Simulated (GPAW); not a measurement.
## Cost against accuracy in the optics of CaSe

Aim: to see which settings the spectrum of CaSe depends on, and what each costs. The cell comes from an older database entry, whose edges can differ from later determinations, mostly by under a per cent.

Main program and level: GPAW 26.7.0; DFT, LDA, plane-wave PAW (GPAW data sets), scalar-relativistic, RPA, optical limit.

The database entry behind the starting cell differs from later determinations by our own check (0.1 to 0.3 % short, probably kX units), so it need not match the best structure at ambient conditions.

**1. The structure**

The structure is cubic, space group Fm-3m (No. 225). The conventional cell has a = 5.912 Å, b = 5.912 Å, c = 5.912 Å, α = 90.00°, β = 90.00°, γ = 90.00°. Nearest to Se lie 6 Ca at 2.96 Å. Nearest to Ca lie 6 Se at 2.96 Å. Farther neighbours and most contacts between anions are not listed.

**2. Ground state**

The self-consistent density comes first; it also tells whether there is a gap, which decides the occupations and the need for a Drude term.

This step: DFT, LDA, plane-wave PAW (GPAW data sets), scalar-relativistic, ground state (GPAW 26.7.0).

gs.py reads:

```python
from ase import Atoms
from ase.dft.bandgap import bandgap
from gpaw import GPAW, PW, FermiDirac

atoms = Atoms(['Se', 'Ca'],
              cell=[[0.000000000000, 2.956000000000, 2.956000000000],
                    [2.956000000000, 0.000000000000, 2.956000000000],
                    [2.956000000000, 2.956000000000, 0.000000000000]],
              scaled_positions=[[0.500000000000, 0.500000000000, 0.500000000000],
                                [0.000000000000, 0.000000000000, 0.000000000000]],
              pbc=[True, True, True])
atoms.calc = GPAW(mode=PW(450), xc='LDA', kpts={'size': (7, 7, 7), 'gamma': True},
                  occupations=FermiDirac(0.05), maxiter=150, txt='gs.txt')
print('energy (eV)', atoms.get_potential_energy())
print('Fermi level (eV)', atoms.calc.get_fermi_level())
print('valence electrons', atoms.calc.get_number_of_electrons())
print('gap (eV)', bandgap(atoms.calc, output=None)[0])
print('direct gap (eV)', bandgap(atoms.calc, direct=True, output=None)[0])
atoms.calc.write('gs.gpw')
```

On the command line:

```console
$ OMP_NUM_THREADS=1 python gs.py
```

Numbers of over 12 decimals in the logs are rounded to 6 here.

What it wrote:

```text
__  _  _
 | _ |_)|_||  |
 |__||  | ||/\| - 26.7.0

Versions:
  Python: 3.12.14
  ASE:    3.29.0
  Numpy:  2.5.5
  Scipy:  1.18.1
  Libxc:  7.0.0

Input parameters:
  mode=PW(ecut=450.000000),
  kpts=MonkhorstPack(size=(7, 7, 7), gamma=True),
  maxiter=150,
  occupations=Occupations(name='fermi-dirac', width=0.05, fixmagmom=False),
  xc=XC(name='LDA')

Diagonalizing LCAO Hamiltonian
Converting LCAO to pw mode

[...]
|          7 |         4.239 |     2.000 |
|          8 |         7.342 |     0.000 |

Gap: 2.402 eV
Transition (v -> c):
  (s=0, k=0, n=7, [0.00, 0.00, 0.00]) -> (s=0, k=15, n=8, [0.43, 0.43, -0.14])
Direct/indirect transitions are different
Direct gap: 3.103 eV
Transition at: (s=0, k=0, n=7, [0.00, 0.00, 0.00])

--- standard output ---
energy (eV) -10.648344
Fermi level (eV) 5.517977
valence electrons 16.0
gap (eV) 2.401594
direct gap (eV) 3.103108
[key lines of the parts left out:]
Converged in 9 steps
Free energy:     -10.648344
dipole moment: (-19.577121, -19.577121, -19.577121)  # |e|*Ang
```

Run time: 6.1 s. Hardware: 1 thread of Arm Neoverse V1, shared host; peak memory 0.13 GiB.

Numbers from this step:

- energy: -10.65 eV
- Fermi energy: 5.518 eV
- gap on the k-mesh: 2.402 eV
- direct gap on the mesh: 3.103 eV
- electrons: 16

There is a gap, 2.40 eV on this mesh (points off the mesh can give less), so no carriers' term is needed.

**3. Bands for the response**

At the fixed density, many empty bands are solved on the mesh of the response, since the spectrum sums over them.

This step: DFT, LDA, plane-wave PAW (GPAW data sets), scalar-relativistic, bands at fixed density (GPAW 26.7.0).

nscf.py reads:

```python
from ase.dft.bandgap import bandgap
from gpaw import GPAW, FermiDirac

calc = GPAW('gs.gpw').fixed_density(kpts={'size': (16, 16, 16), 'gamma': True}, nbands=41, convergence={'bands': 35},
                                    occupations=FermiDirac(0.001), txt='nscf.txt')
print('gap (eV)', bandgap(calc, output=None)[0])
print('direct gap (eV)', bandgap(calc, direct=True, output=None)[0])
print('top band over the Fermi level (eV)', min(calc.get_eigenvalues(kpt=k)[34] for k in range(len(calc.get_ibz_k_points()))) - calc.get_fermi_level())
calc.write('full.gpw', mode='all')
```

On the command line:

```console
$ OMP_NUM_THREADS=1 python nscf.py
```

What it wrote:

```text
Diagonalizing LCAO Hamiltonian
Converting LCAO to pw mode
convergence criteria:
- Maximum integral of absolute [eigenst]ate change: 4e-08 eV^2 / valence electron
maximum number of iterations: 150

SCF iterations
|iter     |      energy | eigst |  dens |
|iter:   1||             | +3.64 |       |
|iter:   2||             | +2.09 |       |
|iter:   3||             | +0.93 |       |
[...]
|iter:  11||             | -6.12 |       |
|iter:  12||             | -6.85 |       |
|iter:  13||             | -7.55c|       |
SCF steps: 13
  __  _  _
 | _ |_)|_||  |
 |__||  | ||/\| - 26.7.0

Versions:
  Python: 3.12.14
  ASE:    3.29.0
  Numpy:  2.5.5
  Scipy:  1.18.1
  Libxc:  7.0.0

Input parameters:
  mode=PW(ecut=450.000000),
  convergence={'bands': 35},
  gpts=array([21, 21, 21]),
  kpts=MonkhorstPack(size=(16, 16, 16), gamma=True),
  maxiter=150,
  nbands=41,
  occupations=Occupations(name='fermi-dirac', width=0.001, fixmagmom=False),
  parallel={},
  xc=XC(name='LDA')

--- standard output ---
gap (eV) 1.892215
direct gap (eV) 2.837449
top band over the Fermi level (eV) 26.298844
```

The job ended after 3 min (1 thread; peak memory 0.27 GiB).

This step gave:

```
gap on the k-mesh      : 1.892 eV
direct gap on the mesh : 2.837 eV
```

**4. Dielectric function, RPA**

Transitions between filled and empty bands, summed over the zone, give the optical response, so mesh, band count and broadening shape it.

The induced potential is part of this response.

This step: DFT, LDA, plane-wave PAW (GPAW data sets), scalar-relativistic, RPA, optical limit (GPAW 26.7.0).

df.py reads:

```python
from gpaw.response.df import DielectricFunction

df = DielectricFunction('full.gpw', frequencies={'type': 'nonlinear', 'domega0': 0.03, 'omega2': 8},
                        ecut=80,
                        eta=0.1,
                        nbands=35,
                        txt='df.txt')
for direction in ['x']:
    df.get_dielectric_function(xc='RPA', direction=direction, filename=f'df_{direction}.csv')
```

On the command line:

```console
$ OMP_NUM_THREADS=1 python df.py
```

What it wrote:

```text
Using integrator: PointIntegrator
NonLinearFrequencyDescriptor(from 0.000 to 72.254 eV, 509 points)
Nonperiodic BCs:  [False False False]
Using integrator: PointIntegrator
NonLinearFrequencyDescriptor(from 0.000 to 72.254 eV, 509 points)
Nonperiodic BCs:  [False False False]

Calculating chi0 body with:
    Ground state adapter containing:
    Number of spins: 1
    Number of kpoints: 4096
    Number of irreducible kpoints: 145
    Number of completely occupied states: 8
    Number of partially occupied states: 8

    Linear response parametrization:
    q_c: [0.0, 0.0, 0.0]
[...]
Calculating chi0 optical extensions with:
    Ground state adapter containing:
    Number of spins: 1
    Number of kpoints: 4096
    Number of irreducible kpoints: 145
    Number of completely occupied states: 8
    Number of partially occupied states: 8

    Linear response parametrization:
    Number of frequency points: 509
    Planewave cutoff: 80.0
    Number of bands: 35
    Number of planewaves: 65
    Broadening (eta): 0.1
Integrating chi0 head and wings.

Symmetries of q_c:
    Direct symmetries (Uq -> q): 48
    Indirect symmetries (TUq -> q): 0
In total 48 allowed symmetries.

145 groups of equivalent kpoints. 96.4599609375% reduction.

Integral kind: spectral function wings
```

Elapsed: 25 s, on 1 thread; peak memory 0.31 GiB.

Numbers from this step:

- electronic dielectric constant ε∞, mean over x, y and z (by symmetry where fewer were run): 5.425
- main peak of Im epsilon, first axis: 5.498 eV
- centre of weight of the strongest loss peak in the window: 15.13 eV

The Im ε, E ∥ x has structure finer than the step of the table below, so its rows give means over 0.5 eV, whole bins alone (the curve runs from 0 to 26.3 eV). Peaks (eV: height): 4.52: 6.81, 4.93: 6.83, 5.51: 7.20, 6.87: 6.36, 11.48: 2.28.

Values under the direct gap are tails of Lorentzian lines. Table of Im ε, E ∥ x by photon energy; means over each step:

```csv
photon energy (eV),"Im ε, E ∥ x"
0.5,0.0177
1.0,0.0388
1.5,0.0694
2.0,0.126
2.5,0.314
3.0,1.91
3.5,4.45
4.0,5.74
4.5,6.07
5.0,6.28
5.5,6.67
6.0,6.17
6.5,5.72
7.0,6.05
7.5,4.94
8.0,3.51
8.5,3.10
9.0,1.74
9.5,1.47
10.0,1.59
10.5,1.65
11.0,1.70
11.5,2.11
12.0,1.44
12.5,1.02
13.0,0.827
13.5,0.641
14.0,0.623
14.5,0.571
15.0,0.491
15.5,0.548
16.0,0.447
16.5,0.453
17.0,0.585
17.5,0.541
18.0,0.473
18.5,0.461
19.0,0.401
19.5,0.337
20.0,0.280
20.5,0.304
21.0,0.288
21.5,0.275
22.0,0.298
22.5,0.243
23.0,0.229
23.5,0.237
24.0,0.277
24.5,0.338
25.0,0.368
25.5,0.424
26.0,0.431
```

**5. Fewer bands**

Transitions reach only as high as the empty bands summed, and the bands left out also lower the static response.

Changes to df.py since step 4:

```diff
@@ -5,3 +5,3 @@
                         eta=0.1,
-                        nbands=35,
+                        nbands=17,
                         txt='df.txt')
```

On the command line:

```console
$ OMP_NUM_THREADS=1 python df.py
```

What it wrote:

```text
Using integrator: PointIntegrator
NonLinearFrequencyDescriptor(from 0.000 to 52.232 eV, 471 points)
Nonperiodic BCs:  [False False False]
Using integrator: PointIntegrator
NonLinearFrequencyDescriptor(from 0.000 to 52.232 eV, 471 points)
Nonperiodic BCs:  [False False False]

Calculating chi0 body with:
    Ground state adapter containing:
    Number of spins: 1
    Number of kpoints: 4096
    Number of irreducible kpoints: 145
    Number of completely occupied states: 8
    Number of partially occupied states: 8

    Linear response parametrization:
    q_c: [0.0, 0.0, 0.0]
[...]
Calculating chi0 optical extensions with:
    Ground state adapter containing:
    Number of spins: 1
    Number of kpoints: 4096
    Number of irreducible kpoints: 145
    Number of completely occupied states: 8
    Number of partially occupied states: 8

    Linear response parametrization:
    Number of frequency points: 471
    Planewave cutoff: 80.0
    Number of bands: 17
    Number of planewaves: 65
    Broadening (eta): 0.1
Integrating chi0 head and wings.

Symmetries of q_c:
    Direct symmetries (Uq -> q): 48
    Indirect symmetries (TUq -> q): 0
In total 48 allowed symmetries.

145 groups of equivalent kpoints. 96.4599609375% reduction.

Integral kind: spectral function wings
```

It took 12 s on 1 thread; peak memory 0.3 GiB.

Read-outs, printed or worked out from the files:

- electronic dielectric constant ε∞, mean over x, y and z (by symmetry where fewer were run): 5.375
- main peak of Im epsilon, first axis: 5.502 eV

The runs together. Table of Im ε by photon energy; read off at these points:

```csv
photon energy (eV),base run,fewer bands
0.00,0,0
0.50,0.0176,0.0174
1.00,0.0385,0.0380
1.50,0.0685,0.0675
2.00,0.123,0.121
2.50,0.277,0.271
3.00,1.91,1.85
3.50,4.37,4.25
4.00,5.73,5.65
4.50,6.75,6.67
4.93,6.82,6.75
5.00,6.73,6.69
5.50,7.19,7.16
6.00,6.69,6.62
6.50,5.64,5.66
6.87,6.36,6.38
7.00,5.95,5.99
7.50,4.98,5.12
8.00,3.47,3.63
8.50,3.16,3.35
9.00,1.68,1.81
9.50,1.56,1.68
10.00,1.66,1.82
10.50,1.64,1.82
11.00,1.62,1.85
11.50,2.28,2.86
11.63,2.15,3.21
12.00,1.40,2.73
12.50,0.988,-
13.00,0.859,-
13.50,0.651,-
14.00,0.672,-
14.50,0.602,-
15.00,0.453,-
15.50,0.557,-
16.00,0.450,-
16.50,0.453,-
17.00,0.594,-
17.50,0.559,-
18.00,0.499,-
18.50,0.466,-
19.00,0.406,-
19.50,0.334,-
20.00,0.270,-
20.50,0.314,-
21.00,0.286,-
21.50,0.272,-
22.00,0.311,-
22.50,0.237,-
23.00,0.232,-
23.50,0.232,-
24.00,0.273,-
24.50,0.340,-
25.00,0.371,-
25.50,0.427,-
26.00,0.436,-
```

ε∞ goes from 5.43 to 5.38 and the main peak stays at 5.50 eV, at about the same cost with the bands' step included (this step alone took 12 s, against 25 s).

The most distinct maxima of the Im ε (base run) lie at 4.5, 4.9, 5.5, 6.9 and 11.5 eV, the highest at 5.51 eV. 

**6. Tetrahedron sum**

Another way to do the sum over the zone.

Changes to df.py since step 5:

```diff
@@ -5,3 +5,4 @@
                         eta=0.1,
-                        nbands=17,
+                        nbands=35,
+                        integrationmode='tetrahedron integration',
                         txt='df.txt')
```

On the command line:

```console
$ OMP_NUM_THREADS=1 python df.py
```

What it wrote:

```text
Using integrator: TetrahedronIntegrator
NonLinearFrequencyDescriptor(from 0.000 to 72.254 eV, 509 points)
Nonperiodic BCs:  [False False False]
Using integrator: TetrahedronIntegrator
NonLinearFrequencyDescriptor(from 0.000 to 72.254 eV, 509 points)
Nonperiodic BCs:  [False False False]

Calculating chi0 body with:
    Ground state adapter containing:
    Number of spins: 1
    Number of kpoints: 4096
    Number of irreducible kpoints: 145
    Number of completely occupied states: 8
    Number of partially occupied states: 8

    Linear response parametrization:
[...]
Calculating chi0 optical extensions with:
    Ground state adapter containing:
    Number of spins: 1
    Number of kpoints: 4096
    Number of irreducible kpoints: 145
    Number of completely occupied states: 8
    Number of partially occupied states: 8

    Linear response parametrization:
    Number of frequency points: 509
    Planewave cutoff: 80.0
    Number of bands: 35
    Number of planewaves: 65
    Broadening (eta): 0.1
Integrating chi0 head and wings.

Symmetries of q_c:
    Direct symmetries (Uq -> q): 48
    Indirect symmetries (TUq -> q): 0
In total 48 allowed symmetries.

145 groups of equivalent kpoints. 96.4599609375% reduction.
```

It took 27 s on 1 thread; peak memory 0.32 GiB.

Read-outs, printed or worked out from the files:

```
electronic dielectric constant ε∞, mean over x, y and z (by symmetry where fewer were run) : 5.405
main peak of Im epsilon, first axis                                                        : 5.507 eV
centre of weight of the strongest loss peak in the window                                  : 15.23 eV
```

The tetrahedron sum gives smoother curves; where it departs from the point sum, at least one of the two isn't converged on this mesh.

The Im ε has structure finer than the step of the table below, so its rows give means over 0.5 eV, whole bins alone (the curve runs from 0 to 26.3 eV). Peaks (eV: height): base run 4.52: 6.81, 4.93: 6.83, 5.51: 7.20, 6.87: 6.36, 11.48: 2.28; tetrahedron sum 5.51: 7.19, 11.56: 2.36.

The runs together. Table of Im ε by photon energy; means over each step:

```csv
photon energy (eV),base run,tetrahedron sum
0.5,0.0177,0.0172
1.0,0.0388,0.0376
1.5,0.0694,0.0667
2.0,0.126,0.119
2.5,0.314,0.268
3.0,1.91,1.61
3.5,4.45,4.39
4.0,5.74,5.71
4.5,6.07,6.13
5.0,6.28,6.39
5.5,6.67,6.75
6.0,6.17,6.14
6.5,5.72,6.04
7.0,6.05,6.01
7.5,4.94,4.94
8.0,3.51,3.46
8.5,3.10,3.18
9.0,1.74,1.69
9.5,1.47,1.50
10.0,1.59,1.65
10.5,1.65,1.58
11.0,1.70,1.72
11.5,2.11,2.15
12.0,1.44,1.42
12.5,1.02,1.03
13.0,0.827,0.822
13.5,0.641,0.636
14.0,0.623,0.628
14.5,0.571,0.568
15.0,0.491,0.497
15.5,0.548,0.560
16.0,0.447,0.441
16.5,0.453,0.457
17.0,0.585,0.587
17.5,0.541,0.535
18.0,0.473,0.477
18.5,0.461,0.456
19.0,0.401,0.427
19.5,0.337,0.334
20.0,0.280,0.271
20.5,0.304,0.306
21.0,0.288,0.290
21.5,0.275,0.277
22.0,0.298,0.289
22.5,0.243,0.239
23.0,0.229,0.229
23.5,0.237,0.240
24.0,0.277,0.284
24.5,0.338,0.333
25.0,0.368,0.363
25.5,0.424,0.411
26.0,0.431,0.429
```

ε∞ goes from 5.43 to 5.41, the main peak hardly moves (5.498 to 5.507 eV) and the centre of weight of the strongest loss peak goes from 15.1 to 15.2 eV, at about the same cost with the bands' step included (this step alone took 27 s, against 25 s).

**7. A changed input**

In this try the input is made faulty on purpose, to show what that does.

This step: DFT, LDA, plane-wave PAW (GPAW data sets), scalar-relativistic, linear-response TDDFT with the alda2 kernel, optical limit (GPAW 26.7.0).

df.py reads:

```python
from gpaw.response.df import DielectricFunction

df = DielectricFunction('full.gpw', frequencies={'type': 'nonlinear', 'domega0': 0.03, 'omega2': 8},
                        ecut=80,
                        eta=0.1,
                        nbands=35,
                        txt='df.txt')
for direction in ['x']:
    df.get_dielectric_function(xc='ALDA2', direction=direction, filename=f'df_{direction}.csv')
```

On the command line:

```console
$ OMP_NUM_THREADS=1 python df.py
```

What it wrote:

```text
Using integrator: PointIntegrator
NonLinearFrequencyDescriptor(from 0.000 to 72.254 eV, 509 points)
Nonperiodic BCs:  [False False False]
Using integrator: PointIntegrator
NonLinearFrequencyDescriptor(from 0.000 to 72.254 eV, 509 points)
Nonperiodic BCs:  [False False False]

Calculating chi0 body with:
    Ground state adapter containing:
    Number of spins: 1
    Number of kpoints: 4096
    Number of irreducible kpoints: 145
    Number of completely occupied states: 8
    Number of partially occupied states: 8

    Linear response parametrization:
    q_c: [0.0, 0.0, 0.0]
    Number of frequency points: 509
    Planewave cutoff: 80.0
    Number of bands: 35
    Number of planewaves: 65
    Broadening (eta): 0.1

Integrating chi0 body.

Symmetries of q_c:
    Direct symmetries (Uq -> q): 48
    Indirect symmetries (TUq -> q): 0
In total 48 allowed symmetries.

145 groups of equivalent kpoints. 96.4599609375% reduction.

Integral kind: spectral function

Calculating chi0 optical extensions with:
    Ground state adapter containing:
    Number of spins: 1
    Number of kpoints: 4096
    Number of irreducible kpoints: 145
    Number of completely occupied states: 8
    Number of partially occupied states: 8

    Linear response parametrization:
    Number of frequency points: 509
    Planewave cutoff: 80.0
    Number of bands: 35
    Number of planewaves: 65
    Broadening (eta): 0.1
Integrating chi0 head and wings.

Symmetries of q_c:
    Direct symmetries (Uq -> q): 48
    Indirect symmetries (TUq -> q): 0
In total 48 allowed symmetries.

145 groups of equivalent kpoints. 96.4599609375% reduction.

Integral kind: spectral function wings

--- standard output ---
[traceback left out]
AssertionError
```

Run time: 24 s. Hardware: 1 thread; peak memory 0.3 GiB.

The run ended with an error.

The fault put into the input: a kernel that the program lacks.

The cure is a kernel that the program knows, such as RPA or ALDA.

(Continued in part 2 of 2.)

[Machine, clock and banner lines and Python warnings are left out of the logs.]

[Logs are printed without paths, hosts, clocks, repeated set-up lines and the standing remarks that a program may print on its own settings, such as how far it seeks lower states.]

[Hosts, paths, dates, database ids (printed as entryN), source tags and the programs' standing remarks are cut or masked in the printed files.]
